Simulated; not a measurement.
# Electronic dielectric constant of zincblende GaN under compression: three fixed-polarisability rules and the volume exponent of the polarisability

When a crystal is compressed uniformly, more polarisable matter fills each unit of volume. A designer estimating the refractive index of cubic GaN under pressure might therefore keep the polarisability of each formula unit fixed and change only the density. We work out what this assumption gives for the zincblende phase, and then how the polarisability must change to reproduce a computed dielectric constant at the smaller volume.

## From the local field to three rules

Let α be the electronic polarisability of one formula unit and V its volume. In Gaussian units the polarisation is

P = (α/V) E_loc, with E_loc = E + bP.

The Lorentz value of b comes from cutting a spherical cavity around the site considered. The charge on the cavity wall has density P cos θ in magnitude. Its field at the centre, along P, is

∫ P cos²θ dΩ = 2πP ∫₀^π cos²θ sin θ dθ = 4πP/3.

The point dipoles inside the sphere add a field proportional to Σ(3z² − r²)/r⁵. Each site in zincblende has cubic (tetrahedral) symmetry, so the sums with x², y² and z² are equal and this field vanishes. Hence b = 4π/3. The approximation is to treat the electrons as point dipoles, although in a covalent crystal they spread along the bonds.

Solving for P and using εE = E + 4πP gives

ε − 1 = 4π(α/V) / (1 − bα/V).

With b = 4π/3 and x = 4πα/(3V), this becomes ε − 1 = 3x/(1 − x) and ε + 2 = 3/(1 − x). Their ratio is the Lorentz-Lorenz relation:

(ε − 1)/(ε + 2) = 4πα/(3V).

With no local-field correction, b = 0, we obtain the Drude form:

ε − 1 = 4πα/V.

For fixed α, V(ε − 1)/(ε + 2) is constant in the first case and V(ε − 1) in the second. The Gladstone-Dale rule, which is empirical, keeps V(n − 1) constant, with n = √ε.

Differentiating with respect to the logarithm of the density ρ ∝ 1/V gives

- Lorentz-Lorenz: dε/d ln ρ = (ε − 1)(ε + 2)/3
- Drude: dε/d ln ρ = ε − 1
- Gladstone-Dale: dε/d ln ρ = 2n(n − 1)

All three reduce to ε − 1 when ε is close to 1, and all are positive: a fixed polarisability always makes ε rise under compression.

If instead α ∝ V^Λ, then α/V ∝ V^(Λ−1). The fixed dipole has Λ = 0, while Λ = 1 leaves ε unchanged. Two points determine the exponent:

Λ = ln(α₂/α₁) / ln(V₂/V₁).

## The two volumes

The dielectric constants and gaps are computed with density-functional theory (PBE), using an independent-particle optical response without local fields. The atoms keep their fractional positions when the cell is scaled.

| quantity | symbol | value | unit | origin |
| --- | --- | --- | --- | --- |
| volume per formula unit, reference cell | V_1 | 22.89 | Å³ | from the cell |
| electronic dielectric constant there, mean of the principal values (independent particles, no local fields) | ε_1 | 6.093 | – | computed [1] |
| volume per formula unit, scaled cell | V_2 | 21.51 | Å³ | from the cell |
| computed constant at the second volume, used only to infer the change of polarisability | ε_2 | 5.752 | – | computed [1] |
| least direct gap at the first volume | E(g,1) | 1.72 | eV | computed [1] |
| least direct gap at the second volume | E(g,2) | 2.11 | eV | computed [1] |

[1] Computed: unnamed code, DFT, PBE, plane-wave PAW, default files, scalar-relativistic, independent-particle optical response without local fields.

## Keeping the polarisability fixed

The density ratio is

ρ₂/ρ₁ = V₁/V₂ = 22.89 Å³ / 21.51 Å³ = 1.064.

For Lorentz-Lorenz, we scale the factor x with the density and solve for ε:

x₁ = (6.093 − 1)/(6.093 + 2) = 0.6293

x₂ = 0.6293 × 1.064 = 0.6696

ε_LL = (1 + 2x₂)/(1 − x₂) = (1 + 2 × 0.6696)/(1 − 0.6696) = 7.080.

The Drude form gives

ε_D = 1 + (6.093 − 1) × 1.064 = 6.419.

For Gladstone-Dale, with the root kept unrounded in the calculator,

ε_GD = [1 + (√6.093 − 1) × 1.064]² = 6.566.

## Letting the polarisability change

We now use the computed ε₂ and invert the Lorentz-Lorenz relation at both volumes:

α₁ = 3V₁x₁/(4π) = 3 × 22.89 Å³ × 0.6293/(4π) = 3.439 Å³

α₂ = [3V₂/(4π)] (ε₂ − 1)/(ε₂ + 2) = [3 × 21.51 Å³/(4π)] × (5.752 − 1)/(5.752 + 2) = 3.148 Å³.

The exponent is

Λ = ln(3.148/3.439) / ln(21.51/22.89) = (−0.08841)/(−0.06218) = 1.4.

| step | symbol | value | unit |
| --- | --- | --- | --- |
| ratio of densities | ρ_2/ρ_1 | 1.064 | – |
| Clausius-Mossotti factor at the first volume | x_1 | 0.6293 | – |
| scaled factor | x_2 | 0.6696 | – |
| Lorentz-Lorenz prediction | ε_LL | 7.080 | – |
| Drude-form prediction | ε_D | 6.419 | – |
| Gladstone-Dale prediction | ε_GD | 6.566 | – |
| polarisability at the first volume | α_1 | 3.439 | Å³ |
| polarisability implied at the second volume | α_2 | 3.148 | Å³ |
| exponent of the polarisability | Λ | 1.4 | – |

| quantity | model | reference value | unit | model less reference |
| --- | --- | --- | --- | --- |
| Lorentz-Lorenz, against the calculation at the second volume | 7.080 | 5.752 (a) | – | +1.33 (+23 %) |
| Drude form, against the calculation at the second volume | 6.419 | 5.752 (a) | – | +0.667 (+11.6 %) |
| Gladstone-Dale, against the calculation at the second volume | 6.566 | 5.752 (a) | – | +0.814 (+14.2 %) |

(a) Full calculation, as in [1].

## What the wrong sign says about GaN

The percentage errors understate the failure. The rules predict that ε rises by between about 0.33 and 0.99, whereas the computed constant falls by about 0.34. The Lorentz polarisability drops by about 8 %, more than the volume does.

The size of this drop depends on the local-field factor. The reference leaves local fields out, so the Drude form matches its construction more closely. In that form the density alone would add about 0.33, and the loss of polarisability must take away 0.667, about twice as much. The corresponding exponent is therefore about 2. The Lorentz form needs only 1.4 because its local field amplifies any change in α/V. Both are effective exponents, and both lie above 1 because ε falls.

The physical cause can be seen by treating the valence electrons as oscillators with one average excitation energy E_P, as in Penn's picture. A static field displaces an oscillator by an amount proportional to 1/E_P², so α ∝ 1/E_P² and, in the Drude form,

ε − 1 ∝ 1/(V E_P²).

For ε to fall, E_P² must grow faster than the density. Here E_P has to rise by roughly 7 %, against roughly 3 % for the plasma energy, which follows the square root of the density. The computed least direct gap, at the zone centre, opens from 1.72 to 2.11 eV. This supports the explanation, though a band edge is not the average over all transitions.

Two possible errors of the reference are worth weighing. The first probably exaggerates the fall; the second is too small to matter:

- **Transition energies.** PBE places them too low, so a given opening in electronvolts is too large a fraction of the whole. For an error of 1–2 eV, the same at both volumes, on an average energy of order 10 eV, the fractional rise of E_P would shrink by roughly a tenth to a fifth. It would still exceed that of the plasma energy.
- **Sampling of the zone.** The full calculation puts its own numerical error at about 0.4 % of ε, or roughly 0.02 at each volume, far less than the fall.

Neither effect, at these sizes, rescues the fixed dipole. In zincblende GaN the polarisable object is the bond, and compression stiffens its electrons faster than it packs them together. For this crystal the fixed-polarisability rules should not be used even for the direction in which the index moves under pressure.

Wall times in the study that this comes from, which may hold more runs than are used here (SCF and optical response, PBE, GaN, 2 atoms, k-mesh 9×9×9, cutoff 420 eV, dense mesh 10×10×10): 2 runs, 2.8 to 3.1 s each, on 4 threads of Intel Xeon Platinum 8488C (Sapphire Rapids), shared host.

[Starting structures of one or more of these runs were taken from the Materials Project.]
